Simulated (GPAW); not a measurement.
# How HfS2 absorbs and reflects light, part 2 of 2

Aim: the dielectric function of HfS2, and the optical constants that follow from it.

GPAW 26.7.0; DFT, LDA, plane-wave PAW (GPAW data sets), scalar-relativistic, RPA, optical limit.

So far. Step 2 (Ground state): There is a gap, 1.06 eV on this mesh (points off the mesh can give less), so no carriers' term is needed.

## (4) Dielectric function, RPA

Local fields let the induced charge screen the field inside the cell, which as a rule lowers ε, most along directions where the density is uneven.

This step: DFT, LDA, plane-wave PAW (GPAW data sets), scalar-relativistic, RPA, optical limit (GPAW 26.7.0).

df.py

```python
from gpaw.response.df import DielectricFunction

df = DielectricFunction('full.gpw', frequencies={'type': 'nonlinear', 'domega0': 0.03, 'omega2': 8},
                        ecut=80,
                        eta=0.1,
                        nbands=46,
                        txt='df.txt')
for direction in ['x', 'z']:
    df.get_dielectric_function(xc='RPA', direction=direction, filename=f'df_{direction}.csv')
```

Run with:

```sh
> OMP_NUM_THREADS=1 python df.py
```

Numbers of over 12 decimals in the logs are rounded to 6 here.

The program printed:

```text
Using integrator: PointIntegrator
NonLinearFrequencyDescriptor(from 0.000 to 92.916 eV, 534 points)
Nonperiodic BCs:  [False False False]
Using integrator: PointIntegrator
NonLinearFrequencyDescriptor(from 0.000 to 92.916 eV, 534 points)
Nonperiodic BCs:  [False False False]

Calculating chi0 body with:
    Ground state adapter containing:
    Number of spins: 1
    Number of kpoints: 1152
    Number of irreducible kpoints: 131
    Number of completely occupied states: 12
    Number of partially occupied states: 12

    Linear response parametrization:
    q_c: [0.0, 0.0, 0.0]
    Number of frequency points: 534
    Planewave cutoff: 80.0
    Number of bands: 46
    Number of planewaves: 111
    Broadening (eta): 0.1

Integrating chi0 body.

Symmetries of q_c:
    Direct symmetries (Uq -> q): 12
    Indirect symmetries (TUq -> q): 0
In total 12 allowed symmetries.

131 groups of equivalent kpoints. 88.628472% reduction.

Integral kind: spectral function

Calculating chi0 optical extensions with:
    Ground state adapter containing:
    Number of spins: 1
    Number of kpoints: 1152
    Number of irreducible kpoints: 131
    Number of completely occupied states: 12
    Number of partially occupied states: 12

    Linear response parametrization:
    Number of frequency points: 534
    Planewave cutoff: 80.0
    Number of bands: 46
    Number of planewaves: 111
    Broadening (eta): 0.1
Integrating chi0 head and wings.

Symmetries of q_c:
    Direct symmetries (Uq -> q): 12
    Indirect symmetries (TUq -> q): 0
In total 12 allowed symmetries.

131 groups of equivalent kpoints. 88.628472% reduction.

Integral kind: spectral function wings
```

Run time: 36 s. Hardware: 1 thread of Arm Neoverse V1, shared host; peak memory 0.53 GiB.

Read-outs, printed or worked out from the files:

| Property | Result |
| --- | --- |
| electronic dielectric constant ε∞, mean over x, y and z (by symmetry where fewer were run) | 7.680 |
| main peak of Im epsilon, first axis | 2.448 eV |

Some rows of df_x.csv (energy; Re and Im without local fields; Re and Im with them):

```text
0.000000, 10.456169, -0.000000, 9.369674, -0.000000
0.555532, 10.771832, 0.120681, 9.637629, 0.102248
1.143969, 12.085384, 0.375048, 10.743453, 0.313406
1.768324, 17.270591, 2.763362, 14.993061, 2.188879
2.431988, 8.082389, 20.485247, 9.448027, 17.510727
3.138794, -1.906145, 9.512899, -1.008514, 10.538201
3.893091, 4.058490, 3.561980, 3.444725, 3.371593
4.699832, 5.575321, 4.674175, 4.576403, 3.995225
5.564682, 3.819063, 8.937402, 3.877668, 7.288031
6.494155, -0.047184, 7.865801, 0.773486, 7.244387
7.495775, -1.226482, 5.005668, -1.098050, 5.033243
8.578281, -1.230975, 4.154991, -1.135447, 4.033638
9.751884, -1.051955, 3.531223, -1.063256, 3.249409
11.028587, -0.872158, 1.778198, -1.065834, 1.387898
12.422601, -0.420617, 2.004032, -0.110801, 1.295503
13.950874, -0.784051, 1.628527, -0.111439, 1.359027
15.633783, -0.715096, 0.830057, -0.215085, 1.009164
17.496047, -0.334728, 0.342066, -0.008466, 0.714647
19.567954, 0.089107, 0.199233, 0.143775, 0.459371
```

The Im ε has structure finer than the step of the table below, so its rows give means over 0.5 eV, whole bins alone (the curve runs from 0 to 19.9 eV). Peaks (eV: height): E ∥ x 2.43: 17.5, 6.12: 8.12; E ∥ z 2.24: 1.97, 3.02: 2.04, 9.75: 5.78.

Values under the direct gap are tails of Lorentzian lines. Table of Im ε by photon energy; means over each step:

```
photon energy (eV)   E ∥ x   E ∥ z
               0.5  0.0924  0.0181
               1.0   0.249  0.0489
               1.5   0.849   0.203
               2.0    6.64    1.31
               2.5    13.8    1.46
               3.0    10.3    1.69
               3.5    3.67    1.17
               4.0    3.23    1.33
               4.5    4.09    1.10
               5.0    5.00    1.63
               5.5    6.84    2.08
               6.0    7.55    2.04
               6.5    7.30    2.00
               7.0    6.68    2.32
               7.5    5.06    3.45
               8.0    4.46    3.88
               8.5    4.08    4.22
               9.0    3.38    4.09
               9.5    3.34    5.11
              10.0    2.97    4.83
              10.5    2.22    4.10
              11.0    1.48    3.65
              11.5    1.22    2.65
              12.0    1.21    1.81
              12.5    1.29    1.67
              13.0    1.35    1.61
              13.5    1.40    1.76
              14.0    1.34    2.00
              14.5    1.19    1.76
              15.0    1.20    1.65
              15.5    1.13    1.63
              16.0   0.975    1.28
              16.5   0.846    1.14
              17.0   0.712    1.15
              17.5   0.698    1.08
              18.0   0.642   0.911
              18.5   0.539   0.809
              19.0   0.483   0.747
              19.5   0.469   0.612
```

The Re ε by photon energy:

```
photon energy (eV)    E ∥ x    E ∥ z
                 0     9.37     4.30
                 1     10.4     4.49
                 2     16.4     5.28
                 3     2.75     4.09
                 4     3.62     3.50
                 5     5.61     4.47
                 6     3.59     3.73
                 7   -0.595     4.29
                 8   -0.347     3.77
                 9   -0.933     2.68
                10    -1.33    0.257
                11    -1.12   -0.388
                12   -0.262   -0.409
                13   0.0652    0.255
                14   -0.112    0.219
                15  -0.0190    0.149
                16   -0.166   -0.156
                17  -0.0449   0.0419
                18   0.0376  -0.0208
                19    0.151  -0.0405
```

Values under the direct gap are tails of Lorentzian lines. Table of loss function −Im 1/ε at q → 0 by energy loss; read off at these points:

```
energy loss (eV)    E ∥ x    E ∥ z
            0.00        0        0
            0.50   9.8e-4   9.4e-4
            1.00  0.00223  0.00232
            1.50  0.00463  0.00638
            2.00   0.0185   0.0418
            2.50   0.0549   0.0671
            3.00   0.0835   0.0975
            3.50    0.295   0.0573
            4.00    0.137   0.0947
            4.50    0.105   0.0591
            5.00   0.0883   0.0694
            5.50    0.102   0.0975
            6.00    0.106    0.116
            6.50    0.137   0.0926
            7.00    0.146   0.0945
            7.50    0.190    0.108
            8.00    0.217    0.133
            8.50    0.226    0.159
            9.00    0.275    0.169
            9.50    0.282    0.153
           10.00    0.272    0.212
           10.50    0.318    0.235
           11.00    0.437    0.270
           11.50    0.685    0.340
           12.00    0.811    0.544
           12.50    0.785    0.602
           13.00    0.756    0.594
           13.50    0.727    0.526
           14.00    0.741    0.502
           14.50    0.846    0.557
           15.00    0.843    0.602
           15.50    0.842    0.592
           16.00    0.994    0.783
           16.50     1.12    0.888
           17.00     1.41    0.872
           17.50     1.40    0.896
           18.00     1.55     1.09
           18.50     1.90     1.26
           18.74     2.04     1.27
           19.00     1.90     1.34
           19.50     1.93     1.66
```

The reflectivity at normal incidence has structure finer than the step of the table below, so its rows give means over 0.5 eV, whole bins alone (the curve runs from 0 to 19.9 eV). Peaks (eV: height): E ∥ x 2.47: 46.8, 3.18: 46.0, 7.04: 37.9, 8.64: 35.6, 10.88: 42.5, 15.54: 23.2; E ∥ z 2.06: 16.5, 9.82: 30.4, 11.33: 33.3, 14.22: 19.4, 15.63: 22.7, 17.72: 21.5, 19.45: 21.7.

The reflectivity at normal incidence by photon energy; means over each step:

```
photon energy (eV)  E ∥ x (%)  E ∥ z (%)
               0.5       26.2       12.4
               1.0       27.7       12.9
               1.5       31.4       14.4
               2.0       38.7       16.1
               2.5       42.9       13.3
               3.0       41.0       13.4
               3.5       23.8       11.8
               4.0       17.6       11.5
               4.5       21.6       12.4
               5.0       24.7       14.4
               5.5       29.3       14.4
               6.0       31.7       13.7
               6.5       34.2       14.3
               7.0       36.7       15.7
               7.5       35.7       19.3
               8.0       31.9       19.8
               8.5       34.4       20.9
               9.0       32.2       20.4
               9.5       31.9       24.9
              10.0       36.8       28.8
              10.5       39.9       27.2
              11.0       40.1       29.7
              11.5       30.5       32.2
              12.0       22.7       25.6
              12.5       18.8       18.9
              13.0       17.1       15.1
              13.5       18.5       13.3
              14.0       19.7       17.7
              14.5       19.2       19.0
              15.0       18.1       17.3
              15.5       21.7       21.2
              16.0       21.2       21.2
              16.5       22.3       18.4
              17.0       19.7       16.9
              17.5       18.2       20.5
              18.0       17.5       19.1
              18.5       18.6       19.4
              19.0       14.2       19.1
              19.5       13.6       20.6
```

Values under the direct gap are tails of Lorentzian lines. Table of Im ε, E ∥ x by photon energy; read off at these points:

```
photon energy (eV)  without local fields  with local fields
              0.00                     0                  0
              0.50                 0.106             0.0902
              1.00                 0.285              0.239
              1.50                 0.869              0.711
              2.00                  7.08               5.53
              2.43                  20.5               17.5
              2.50                  18.4               16.6
              3.00                  11.6               11.3
              3.50                  2.98               3.07
              4.00                  3.44               3.25
              4.50                  5.17               4.59
              5.00                  6.08               4.92
              5.50                  8.87               7.15
              6.00                  9.45               7.82
              6.07                  9.57               8.06
              6.12                  9.48               8.12
              6.50                  7.83               7.22
              7.00                  6.79               6.80
              7.50                  4.99               5.02
              8.00                  4.81               4.59
              8.50                  4.36               4.20
              9.00                  3.56               3.38
              9.50                  3.66               3.36
             10.00                  3.37               3.11
             10.50                  2.49               2.21
             11.00                  1.79               1.42
             11.50                  1.76               1.20
             12.00                  1.90               1.17
             12.50                  1.97               1.27
             13.00                  2.06               1.32
             13.50                  1.79               1.37
             14.00                  1.61               1.34
             14.50                  1.43               1.18
             15.00                  1.27               1.19
             15.50                 0.877               1.14
             16.00                 0.742              0.978
             16.50                 0.548              0.853
             17.00                 0.469              0.706
             17.50                 0.341              0.714
             18.00                 0.287              0.641
             18.50                 0.231              0.527
             19.00                 0.254              0.479
             19.50                 0.208              0.472
```

Optical constants at common wavelengths, from n + ik = √ε:

```
wavelength (nm)   n x    k x  R (%) x   1/α x   n z    k z  R (%) z   1/α z
           1550  3.16  0.026     26.9  4.7 µm  2.10  0.008     12.6   16 µm
            800  3.57  0.116     31.7  549 nm  2.23  0.041     14.5  1.5 µm
            633  4.04  0.632     37.4   80 nm  2.31  0.242     16.1  208 nm
            450  2.74  1.768     35.9   20 nm  2.09  0.292     13.2  123 nm
            405  2.54  2.261     42.4   14 nm  2.00  0.499     13.6   65 nm
            308  2.07  0.775     17.4   32 nm  1.90  0.331     10.8   74 nm
            248  2.56  0.961     24.7   21 nm  2.14  0.362     14.4   55 nm
```

Below the direct gap, k and the depth come from the tails of the Lorentzian lines, not from transitions.

Rows near the edge hang on the gap, which this functional as a rule makes too small, and phonon-assisted absorption is left out.

## (5) What came out

- electronic dielectric constant ε∞, mean over x, y and z (by symmetry where fewer were run) (RPA): 7.68
- main peak of Im epsilon, first axis: 2.45 eV

**Reading.** At this level (LDA, RPA) HfS2 has a mean ε∞ = 7.68 and n = 3.16 at 1550 nm (E ∥ x), and Im ε peaks at 2.4 eV (E ∥ x). On the mesh the gap is 1.04 eV and the least direct gap 1.78 eV, so on this mesh the band edges lie at different points. Local fields change the static value along x from 10.46 to 9.37 (-10 %). Distinct maxima of Im ε, read by a parabola through the highest points, lie at 2.45 eV (18), 3.05 eV (12), 5.56 eV (7.3) and 6.14 eV (8.1) for E ∥ x. The static values by axis are 9.37 (x), 4.30 (z). Excitons and phonon-assisted transitions are missing; LDA gaps are as a rule too small, which pulls the onset down and ε∞ up. Spin-orbit coupling is left out although heavy atoms are present. The sum runs over mesh points, so small or evenly spaced maxima can still be ripples of the mesh. In this version of GPAW the matrix elements of the optical limit are incomplete, which can lower ε − 1 by up to a tenth where first-row anions or d states rule, and shift it by more in d metals.

[Machine, clock and banner lines and Python warnings are left out of the logs.]

[Logs are printed without paths, hosts, clocks, repeated set-up lines and the standing remarks that a program may print on its own settings, such as how far it seeks lower states.]

[Hosts, paths, dates, database ids (printed as entryN), source tags and the programs' standing remarks are cut or masked in the printed files.]
